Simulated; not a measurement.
# NaNiO2: parallel and opposed starts, part 2 of 2

Aim: find out whether NaNiO2 carries moments, and which collinear order costs least.

Plane-wave spin-polarised DFT; first run at LDA with U = 3.6 eV on Ni d; each input names its own settings.

So far, largest site moment (μB): step 2 (run 1 (ferro +)) 0.965; step 3 (start 2: antiferro q=(1/2,1/2,1/2) +−) 0.959.

## 4. Run 3 (antiferro q=(0,1/2,1/2) +−)

Level of this step: LDA with U = 3.6 eV on Ni d; plane-wave spin-polarised DFT, collinear, default PAW files, self-consistent single point.

The density is converged from the given moments; the state reached depends on that start.

The shells start from the occupation matrices of the lowest run so far, in the hope that the orders share one orbital state.

The cell is doubled to 8 atoms to hold this order.

This run holds the same structure in another cell (a 10.890 → 5.445 Å, b 10.485 → 10.890 Å, α 16.1 → 15.7°, β 15.7 → 27.5°, γ 15.7 → 31.4°).

The input, input.yaml:

```yaml
crystal:
  lattice:
    - [1.4725919176, 0.85020134, 5.1728483878]
    - [-2.9451838352, 1.70040268, 10.3456967756]
    - [-1.4725919176, -0.85020134, 10.3456967756]
  atoms:
    - { symbol: Na, position: [0.5, 0.0, 0.5] }
    - { symbol: Na, position: [0.5, 0.5, 0.5] }
    - { symbol: Ni, position: [0.0, 0.0, 0.0], spin: 2.0 }
    - { symbol: Ni, position: [0.0, 0.5, 0.0], spin: -2.0 }
    - { symbol: O, position: [0.26896567, 0.0, 0.26896567] }
    - { symbol: O, position: [0.26896567, 0.5, 0.26896567] }
    - { symbol: O, position: [0.73103433, 0.0, 0.73103433] }
    - { symbol: O, position: [0.73103433, 0.5, 0.73103433] }
magnetization:
  spin_polarized: true
kpoints:
  mp_grid: { grid: [10, 5, 10] }
hamiltonian:
  xc: lda
  hubbard:
    occupation_matrices:
      a1_more:
        matrix:
          - [0.9935, 0.0, 0.0, 0.0, 0.0]
          - [0.0, 0.8839, 0.0, 0.0, 0.0782]
          - [0.0, 0.0, 0.8839, 0.0782, 0.0]
          - [0.0, 0.0, 0.0782, 0.9356, 0.0]
          - [0.0, 0.0782, 0.0, 0.0, 0.9356]
      a1_less:
        matrix:
          - [0.9919, 0.0, 0.0, 0.0, 0.0]
          - [0.0, 0.6004, 0.0, 0.0, 0.3176]
          - [0.0, 0.0, 0.6004, 0.3176, 0.0]
          - [0.0, 0.0, 0.3176, 0.7372, 0.0]
          - [0.0, 0.3176, 0.0, 0.0, 0.7372]
    sites:
      - { site: 2, l: d, u_eff: 3.6, starting_ns: [{ spin: up, occupation_matrix: a1_more }, { spin: down, occupation_matrix: a1_less }] }
      - { site: 3, l: d, u_eff: 3.6, starting_ns: [{ spin: up, occupation_matrix: a1_less }, { spin: down, occupation_matrix: a1_more }] }
scf:
  occupations: { method: fermi_dirac, width: 0.1 }
  lower_state_search: "off"
checkpoint:
  write: ground.run
  compress: false
  write_wavefunctions: false
  write_every: 100000
```

Started as:

```
$ dft run input.yaml --threads 2 --pin off --max-ram 5120MiB --backend cpu --events-out ev --progress --plain --runs-dir out
```

Numbers of over 12 decimals in the logs are rounded to 6 here.

Log:

```text
[...]
Crystal: 8 atoms, lattice volume = 77.717 Å³
Basis set: ecut = 420 eV, 1519 PW (Γ), FFT grids on a1, a2−a3, −2a1+a3
Bands: 50, of which v1, the nominal top of the filled ones, is band 39 counted from 1 (38 counted from 0)
Symmetry: 4 space group operations
[...]
k-points: 156 of 500
[...]
Starting moments: Σ|m| = 4 μB on 2 of 8 sites
[...]
Free energy (F): -16697.152907 eV
[...]
Internal energy: -16696.995775 eV  (E = F + TS)
E sigma→0 (E₀):  -16697.074341 eV
Entropy (-TS):   -0.157132 eV (-19.642 meV/atom)
Fermi energy:    9.430204 eV
[...]
--- Specified on-site occupations, and those of the state reported ---
  electrons in the specified blocks: 16.5992 specified, 16.5967 found
[...]
Occupation matrices written to <dir>
[key lines of the parts left out:]
SCF converged after 20 iterations
Magnetization: 0.0000 μB (39.0000 up, 39.0000 down)
```

Elapsed: 29 s, on 2 threads of Arm Neoverse V2, shared host; peak memory 1 GiB.

Site moment by atom:

```csv
atom,site moment (μB)
Na1,0.005
Na2,-0.005
Ni3,0.981
Ni4,-0.981
O5,-0.017
O6,0.017
O7,-0.017
O8,0.017
```

The run ends antiferromagnetic, with moments up to 0.981 μB, 6.74 meV an atom above the first run in free energy.

## 5. Run 4 (antiferro q=(0,0,1/2) +−)

The density is converged from the given moments; the state reached depends on that start.

To compare like with like, the orbital state of the lowest run so far is carried over.

This order needs a doubled cell of 8 atoms.

This run holds the same structure in another cell (b 10.890 → 5.445 Å, c 10.485 → 10.890 Å, α 15.7 → 31.4°, β 27.5 → 31.4°).

input.yaml, the sections that differ from step 4:

```yaml
crystal:
  lattice:
    - [1.4725919176, 0.85020134, 5.1728483878]
    - [-1.4725919176, 0.85020134, 5.1728483878]
    - [0.0, -3.40080536, 10.3456967756]
  atoms:
    - { symbol: Na, position: [0.5, 0.5, 0.25] }
    - { symbol: Na, position: [0.5, 0.5, 0.75] }
    - { symbol: Ni, position: [0.0, 0.0, 0.0], spin: 2.0 }
    - { symbol: Ni, position: [0.0, 0.0, 0.5], spin: -2.0 }
    - { symbol: O, position: [0.26896567, 0.26896567, 0.134482835] }
    - { symbol: O, position: [0.26896567, 0.26896567, 0.634482835] }
    - { symbol: O, position: [0.73103433, 0.73103433, 0.365517165] }
    - { symbol: O, position: [0.73103433, 0.73103433, 0.865517165] }
kpoints:
  mp_grid: { grid: [10, 10, 5] }
# magnetization, hamiltonian, scf, checkpoint: as in step 4
```

Log:

```text
[...]
Crystal: 8 atoms, lattice volume = 77.717 Å³
Basis set: ecut = 420 eV, 1509 PW (Γ), FFT grids on a1−a2, a2, −a1−a2+a3
Bands: 50, of which v1, the nominal top of the filled ones, is band 39 counted from 1 (38 counted from 0)
Symmetry: 4 space group operations
[...]
k-points: 141 of 500
[...]
Starting moments: Σ|m| = 4 μB on 2 of 8 sites
[...]
Free energy (F): -16697.148293 eV
[...]
Internal energy: -16696.992492 eV  (E = F + TS)
E sigma→0 (E₀):  -16697.070393 eV
Entropy (-TS):   -0.155800 eV (-19.475 meV/atom)
Fermi energy:    9.423651 eV
[...]
--- Specified on-site occupations, and those of the state reported ---
  electrons in the specified blocks: 16.5992 specified, 16.5978 found
[...]
Occupation matrices written to <dir>
[key lines of the parts left out:]
SCF converged after 20 iterations
Magnetization: 0.0000 μB (39.0000 up, 39.0000 down)
```

Elapsed: 27 s, on 2 threads; peak memory 0.96 GiB.

The run ends antiferromagnetic, with moments up to 0.976 μB, 7.32 meV an atom above the first run in free energy.

## 6. Ranking

Lowest of the starts tried; no proof of the ground state. Ranking, by row:

```csv
typed order,final state,order kept,energy over the lowest (meV an atom),energy (meV a magnetic atom),largest moment (μB),net moment (μB a cell),atoms
ferro +,ferromagnetic,yes,0,0,0.965,1,4
"antiferro q=(1/2,1/2,1/2) +-",antiferromagnetic,yes,0.964,3.857,0.959,0,8
"antiferro q=(0,1/2,1/2) +-",antiferromagnetic,yes,6.739,26.96,0.981,0,8
"antiferro q=(0,0,1/2) +-",antiferromagnetic,yes,7.316,29.26,0.976,0,8
```

## 7. Check by the couplings

Couplings from a run on the lowest state (constrained moments), the nearest shells, then any above a tenth of the largest J:

```csv
pair,distance (Å),mean J (meV),range within the shell (meV)
Ni–Ni,2.95,2.92,0
Ni–Ni,5.10,-0.252,0
Ni–Ni,5.45,-0.0284,0
Ni–Ni,5.89,2.97,0
Ni–Ni,6.19,0.344,0
Ni–Ni,6.86,0.0275,0
Ni–Ni,7.79,-0.0234,0
Ni–Ni,8.02,-0.00427,0
```

With E = −Σ J e·e over ordered pairs, summed pair by pair out to 11.56 Å, the orders cost (meV a magnetic atom):

```csv
typed order,self-consistent,from the couplings
ferro +,0.0,0.0
"antiferro q=(1/2,1/2,1/2) +-",3.9,3.8
"antiferro q=(0,1/2,1/2) +-",27.0,21.2
"antiferro q=(0,0,1/2) +-",29.3,25.0
```

## 8. Results

```json
{"lowest state found": "ferromagnetic (typed ferro +)", "largest site moment in that state": "0.965 μB", "net moment a cell in that state": "1 μB", "next state": "antiferromagnetic, 3.86 meV a magnetic atom higher"}
```

Of the runs that finished, the ferromagnetic state from the start «ferro +» lies lowest, with moments up to 0.965 μB, 3.9 meV a magnetic atom below the next, an antiferromagnetic state. The moments on Ni change by no more than 3 % between the orders, so they keep their size. The couplings rank the orders as the self-consistent runs do; the largest miss is 5.78 meV, on an order at 27.0 meV. These are free energies at a smearing of 0.1 eV; extrapolated to zero width the step to the next state is 4.77 meV a magnetic atom.

To bear in mind: Only free energies at a smearing of 0.1 eV are compared; with states at the Fermi level the differences shift at zero width. Only 4 distinct end states were reached, which is no proof of the ground state: further patterns and wavevectors are not in the ranking. The cell is a computed entry of a database, at its computed volume; whether it is the phase that this substance takes at low temperature was not checked, so the results belong to this structure alone. This state has no gap, for one spin at least. Whether the real crystal is a metal was not checked: correlation or a distortion that this level or cell lacks can open a gap in such compounds, and a U can create order in a metal.

[Logs and program files are shortened in this print: banners, set-up blocks, solver, clock and traceback lines can be left out without a mark of their own.]

[Logs are printed without paths, hosts, clocks, repeated set-up lines and the standing remarks that a program may print on its own settings, such as how far it seeks lower states.]

[Hosts, paths, dates, database ids (printed as entryN), source tags and the programs' standing remarks are cut or masked in the printed files.]

[Where a cell is said to come from a database of computed structures, the database is the Materials Project.]
